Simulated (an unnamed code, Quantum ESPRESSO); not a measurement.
# BP (F-43m): third-order response

Wanted: vibrational spectra of BP (F-43m) from linear and non-linear response.

Calculated with Quantum ESPRESSO 8.0 development, patched; DFT LDA, scalar-relativistic, plane waves, PseudoDojo norm-conserving pseudopotentials.

The experiments to compare with:

“Thermal expansion coefficients of high thermal conducting BAs and BP materials” (2019, arxiv:1906.04101) reports for BP, zinc blende, by single-crystal XRD (Mo K-alpha) (metal-flux-grown single crystal, 100 K): lattice constant a (cubic a at 100 K) 4.5383 ± 0.0008 Å.

For BP, zinc blende (synthetic BP; powder or crystal not specified, 300 K), “Boron phosphide under pressure: in situ study by Raman scattering and X-ray diffraction” (2015, arxiv:1505.05714) gives, by Raman scattering, 514.5 nm, backscattering: Raman mode (TO at Gamma (T2), ambient spectrum) 794 cm⁻¹ [very weak band; the pressure fit in the same paper quotes about 797 cm-1].

### Step 1. Starting point

The structure is cubic, space group F-43m (No. 216). Conventional cell: a = 4.538 Å, b = 4.538 Å, c = 4.538 Å, α = 90.00°, β = 90.00°, γ = 90.00°. Nearest to B lie 4 P at 1.97 Å. Nearest to P lie 4 B at 1.97 Å. Farther neighbours are not listed.

### Step 2. A probe with smearing

Before anything dear is run, a loose run with smearing shows whether this is a metal and how far the cell is from rest.

The input, probe.in:

```
&control
   calculation = 'scf'
   prefix = 'x'
   outdir = './tmp'
   pseudo_dir = './pseudo'
   tprnfor = .true.
   tstress = .true.
   verbosity = 'high'
/
&system
   ibrav = 2
   celldm(1) = 8.57557715
   nat = 2
   ntyp = 2
   ecutwfc = 76.0
   occupations = 'smearing'
   smearing = 'gaussian'
   degauss = 0.01
/
&electrons
   conv_thr = 1.0d-07
   mixing_beta = 0.7
   electron_maxstep = 100
/
ATOMIC_SPECIES
 B      10.8100  B.upf
 P      30.9738  P.upf
ATOMIC_POSITIONS crystal
 B      0.000000000   0.000000000   0.000000000
 P      0.250000000   0.250000000   0.250000000
K_POINTS automatic
 6 6 6 0 0 0
```

Launch:

```bash
> OMP_NUM_THREADS=1 mpirun -n 4 pw.x -nk 4 -in probe.in > probe.out
```

Output:

```text
[banners, grids, parts of the stress and lines that vanish by symmetry left out]
Program PWSCF v.8.0dev
     bravais-lattice index     =            2
     lattice parameter (alat)  =       8.5756  a.u.
[...]
kinetic-energy cutoff     =      76.0000  Ry
     charge density cutoff     =     304.0000  Ry
     scf convergence threshold =      1.0E-07
[...]
Exchange-correlation= SLA-PW-NOGX-NOGC
                           (   1   4   0   0   0   0   0)
[...]
24 Sym. Ops. (no inversion) found
[...]
(     0          1          0      )
                  (     0          0          1      )
[...]
(  0.0000000  1.0000000  0.0000000 )
                  (  0.0000000  0.0000000  1.0000000 )
[...]
(     1          0         -1      )
                  (     0          0         -1      )
[...]
(  0.0000000  1.0000000  0.0000000 )
[...]
(    -1          0          1      )
                  (    -1          0          0      )
[...]
(  0.0000000  0.0000000  1.0000000 )
                  (  0.0000000 -1.0000000  0.0000000 )
[...]
number of k points=    16  Gaussian smearing, width (Ry)=  0.0100
[...]
End of self-consistent calculation
[...]
the Fermi energy is     9.6465 ev
!    total energy              =     -19.88979683 Ry
[...]
convergence has been achieved in   6 iterations
[...]
atom    1 type  1   force =     0.00000000    0.00000000   -0.00000000
     atom    2 type  2   force =     0.00000000    0.00000000   -0.00000000
[...]
Total force =     0.000000     Total SCF correction =     0.000000
[...]
total   stress  (Ry/bohr**3)                   (kbar)     P=      -54.66
[...]
XML data file, charge density, pseudopotentials, collected wavefunctions

   JOB DONE.
```

It took 1.7 s on 4 MPI ranks of Arm Neoverse V1, shared host.

This step gave:

| Item | Value |
| --- | --- |
| volume per atom | 11.68 Å³ |
| pressure | -5.466 GPa |
| gap on the k-mesh | 1.315 eV |

A gap of 1.3 eV opens on this mesh, so the crystal is taken as an insulator; the start stands at -5.5 GPa.

### Step 3. Relaxation

The harmonic expansion starts where the forces on the atoms vanish, and stress shifts the frequencies, so cell and atoms are relaxed with tight thresholds.

The input, relax.in:

```
&control
   calculation = 'vc-relax'
   prefix = 'x'
   outdir = './tmp'
   pseudo_dir = './pseudo'
   tprnfor = .true.
   tstress = .true.
   forc_conv_thr = 2.0d-05
   etot_conv_thr = 1.0d-07
   nstep = 40
/
&system
   ibrav = 2
   celldm(1) = 8.57557715
   nat = 2
   ntyp = 2
   ecutwfc = 76.0
   occupations = 'fixed'
   nbnd = 6
/
&electrons
   conv_thr = 1.0d-11
   mixing_beta = 0.7
   electron_maxstep = 100
/
&ions
/
&cell
   press_conv_thr = 0.2
/
ATOMIC_SPECIES
 B      10.8100  B.upf
 P      30.9738  P.upf
ATOMIC_POSITIONS crystal
 B      0.000000000   0.000000000   0.000000000
 P      0.250000000   0.250000000   0.250000000
K_POINTS automatic
 12 12 12 0 0 0
```

Launch:

```bash
> OMP_NUM_THREADS=1 mpirun -n 4 pw.x -nk 4 -in relax.in > relax.out
```

Output:

```text
[banners, grids, parts of the stress and lines that vanish by symmetry left out]
[banner, memory and clock lines left out]
Program PWSCF v.8.0dev

[...]
kinetic-energy cutoff     =      76.0000  Ry
     charge density cutoff     =     304.0000  Ry
     scf convergence threshold =      1.0E-11
[...]
energy convergence thresh.=      1.0E-07
     force convergence thresh. =      2.0E-05
     press convergence thresh. =      2.0E-01
     Exchange-correlation= SLA-PW-NOGX-NOGC
                           (   1   4   0   0   0   0   0)
[...]
24 Sym. Ops. (no inversion) found
[...]
number of k points=    72
[...]
c_bands:  1 eigenvalues not converged
     c_bands: 1 eigenvalues not converged on the other pools
[...]
c_bands: 1 eigenvalues not converged on the other pools
[...]
End of self-consistent calculation
[...]
highest occupied, lowest unoccupied level (ev):     9.0220   10.2201
!    total energy              =     -19.89108219 Ry
[...]
convergence has been achieved in  10 iterations
[...]
atom    1 type  1   force =    -0.00000000   -0.00000000    0.00000000
     atom    2 type  2   force =     0.00000000    0.00000000    0.00000000
     Total force =     0.000000     Total SCF correction =     0.000000
[...]
total   stress  (Ry/bohr**3)                   (kbar)     P=      -55.94
[...]
number of bfgs steps    =   0
[...]
CELL_PARAMETERS (alat=  8.57557715)
[...]
ATOMIC_POSITIONS (crystal)
B                0.0000000000       -0.0000000000        0.0000000000
P                0.2500000000        0.2500000000        0.2500000000
[...]
New effective cutoffs (rho, wfc):  308.61   77.46
[...]
End of self-consistent calculation
[...]
highest occupied, lowest unoccupied level (ev):     9.4119   10.5755
!    total energy              =     -19.89208652 Ry
[...]
convergence has been achieved in   7 iterations
[...]
atom    1 type  1   force =    -0.00000000    0.00000000    0.00000000
     atom    2 type  2   force =     0.00000000   -0.00000000   -0.00000000
     Total force =     0.000000     Total SCF correction =     0.000000
[...]
total   stress  (Ry/bohr**3)                   (kbar)     P=       -9.32
[...]
number of bfgs steps    =   1
[...]
CELL_PARAMETERS (alat=  8.57557715)
[...]
ATOMIC_POSITIONS (crystal)
B               -0.0000000000        0.0000000000        0.0000000000
P                0.2500000000        0.2500000000        0.2500000000
[...]
New effective cutoffs (rho, wfc):  309.77   77.75
[...]
End of self-consistent calculation
[...]
highest occupied, lowest unoccupied level (ev):     9.4894   10.6462
!    total energy              =     -19.89211257 Ry
[...]
convergence has been achieved in   8 iterations
[...]
atom    1 type  1   force =     0.00000000    0.00000000    0.00000000
     atom    2 type  2   force =     0.00000000    0.00000000    0.00000000
     Total force =     0.000000     Total SCF correction =     0.000000
[...]
total   stress  (Ry/bohr**3)                   (kbar)     P=        0.45
[...]
number of bfgs steps    =   2
[...]
CELL_PARAMETERS (alat=  8.57557715)
[...]
ATOMIC_POSITIONS (crystal)
B                0.0000000000        0.0000000000       -0.0000000000
P                0.2500000000        0.2500000000        0.2500000000
[...]
New effective cutoffs (rho, wfc):  309.72   77.73
[...]
End of self-consistent calculation
[...]
highest occupied, lowest unoccupied level (ev):     9.4859   10.6430
!    total energy              =     -19.89211263 Ry
[...]
convergence has been achieved in   6 iterations
[...]
atom    1 type  1   force =     0.00000000    0.00000000    0.00000000
     atom    2 type  2   force =     0.00000000    0.00000000   -0.00000000
     Total force =     0.000000     Total SCF correction =     0.000000
[...]
total   stress  (Ry/bohr**3)                   (kbar)     P=       -0.00
[...]
bfgs converged in   4 scf cycles and   3 bfgs steps
[...]
End of BFGS Geometry Optimization
     Final enthalpy           =     -19.8921126345 Ry
     File ./tmp/x.bfgs deleted, as requested
[...]
CELL_PARAMETERS (alat=  8.57557715)
[...]
ATOMIC_POSITIONS (crystal)
B                0.0000000000        0.0000000000       -0.0000000000
P                0.2500000000        0.2500000000        0.2500000000
[...]
Final scf calculation at the relaxed structure.
[...]
kinetic-energy cutoff     =      76.0000  Ry
     charge density cutoff     =     304.0000  Ry
     scf convergence threshold =      1.0E-13
[...]
press convergence thresh. =      2.0E-01
     Exchange-correlation= SLA-PW-NOGX-NOGC
                           (   1   4   0   0   0   0   0)
[...]
24 Sym. Ops. (no inversion) found
[...]
number of k points=    72
[...]
c_bands: 1 eigenvalues not converged on the other pools
[...]
End of self-consistent calculation
[...]
highest occupied, lowest unoccupied level (ev):     9.4860   10.6430
!    total energy              =     -19.89209604 Ry
[...]
convergence has been achieved in  11 iterations
[...]
atom    1 type  1   force =     0.00000000    0.00000000   -0.00000000
     atom    2 type  2   force =     0.00000000   -0.00000000   -0.00000000
     Total force =     0.000000     Total SCF correction =     0.000000
[...]
total   stress  (Ry/bohr**3)                   (kbar)     P=       -0.14
[...]
XML data file, charge density, pseudopotentials, collected wavefunctions
```

It took 20 s on 4 MPI ranks; 78 s of CPU time.

Step by step:

| step | energy less that of the first step (eV) | largest force (eV/Å) | pressure (GPa) | volume (Å³) |
| --- | --- | --- | --- | --- |
| 1 | 0.0000 | 0.0000 | -5.59 | 23.36 |
| 2 | -0.0137 | 0.0000 | -0.93 | 22.70 |
| 3 | -0.0140 | 0.0000 | 0.04 | 22.58 |
| 4 | -0.0140 | 0.0000 | 0.00 | 22.58 |
| 5 | -0.0138 | 0.0000 | -0.01 | 22.58 |

| conventional cell, symmetrised | before | after | change |
| --- | --- | --- | --- |
| a (Å) | 4.538 | 4.487 | -1.1 % |
| b (Å) | 4.538 | 4.487 | -1.1 % |
| c (Å) | 4.538 | 4.487 | -1.1 % |
| volume (Å³/atom) | 11.68 | 11.29 | -3.3 % |

Final coordinates:

```
B P
1.0
    -2.24341    0.00000    2.24341
     0.00000    2.24341    2.24341
    -2.24341    2.24341    0.00000
B P
1 1
Direct
  0.00000 0.00000 0.00000
  0.25000 0.25000 0.25000
```

The last row of the table of steps is pw.x's closing run on a basis chosen anew for the final cell, so its energy can jump.

Read from the output:

```yaml
volume_per_atom: 11.29 Å³
pressure: -0.01400 GPa
gap_on_the_k_mesh: 1.157 eV
```

The volume changes by -3.3 % from the cell with which this run began.

### Step 4. Ground state

The response is built on this ground state, so it is converged far tighter than an energy would need. With a gap, occupations are fixed, which also allows the response to an electric field.

The input, scf.in:

```
&control
   calculation = 'scf'
   prefix = 'x'
   outdir = './tmp'
   pseudo_dir = './pseudo'
   tprnfor = .true.
   tstress = .true.
/
&system
   ibrav = 2
   celldm(1) = 8.47884898
   nat = 2
   ntyp = 2
   ecutwfc = 76.0
   occupations = 'fixed'
   nbnd = 6
/
&electrons
   conv_thr = 1.0d-12
   mixing_beta = 0.7
   electron_maxstep = 100
/
ATOMIC_SPECIES
 B      10.8100  B.upf
 P      30.9738  P.upf
ATOMIC_POSITIONS crystal
 B      0.000000000   0.000000000   0.000000000
 P      0.250000000   0.250000000   0.250000000
K_POINTS automatic
 12 12 12 0 0 0
```

Launch:

```bash
> OMP_NUM_THREADS=1 mpirun -n 4 pw.x -nk 4 -in scf.in > scf.out
```

Output:

```text
[banners, grids, parts of the stress and lines that vanish by symmetry left out]
[banner, memory and clock lines left out]
Program PWSCF v.8.0dev

[...]
kinetic-energy cutoff     =      76.0000  Ry
     charge density cutoff     =     304.0000  Ry
     scf convergence threshold =      1.0E-12
[...]
Exchange-correlation= SLA-PW-NOGX-NOGC
                           (   1   4   0   0   0   0   0)
[...]
24 Sym. Ops. (no inversion) found
[...]
number of k points=    72
[...]
c_bands:  1 eigenvalues not converged
     c_bands: 2 eigenvalues not converged on the other pools
[...]
c_bands: 1 eigenvalues not converged on the other pools
[...]
End of self-consistent calculation
[...]
highest occupied, lowest unoccupied level (ev):     9.4860   10.6430
!    total energy              =     -19.89209604 Ry
[...]
convergence has been achieved in  10 iterations
[...]
atom    1 type  1   force =     0.00000000    0.00000000    0.00000000
     atom    2 type  2   force =    -0.00000000   -0.00000000   -0.00000000
     Total force =     0.000000     Total SCF correction =     0.000000
[...]
total   stress  (Ry/bohr**3)                   (kbar)     P=       -0.14
[...]
XML data file, charge density, pseudopotentials, collected wavefunctions
```

Elapsed: 5.4 s, on 4 MPI ranks; 21 s of CPU time.

The cell stands at -0.014 GPa, close enough for phonons.

[end of part 1 of 3]

[Host names and launcher messages were left out of these logs when they were recorded.]

[Logs are printed without paths, hosts, clocks, repeated set-up lines and the standing remarks that a program may print on its own settings, such as how far it seeks lower states.]

[Hosts, paths, dates, database ids (printed as entryN), source tags and the programs' standing remarks are cut or masked in the printed files.]
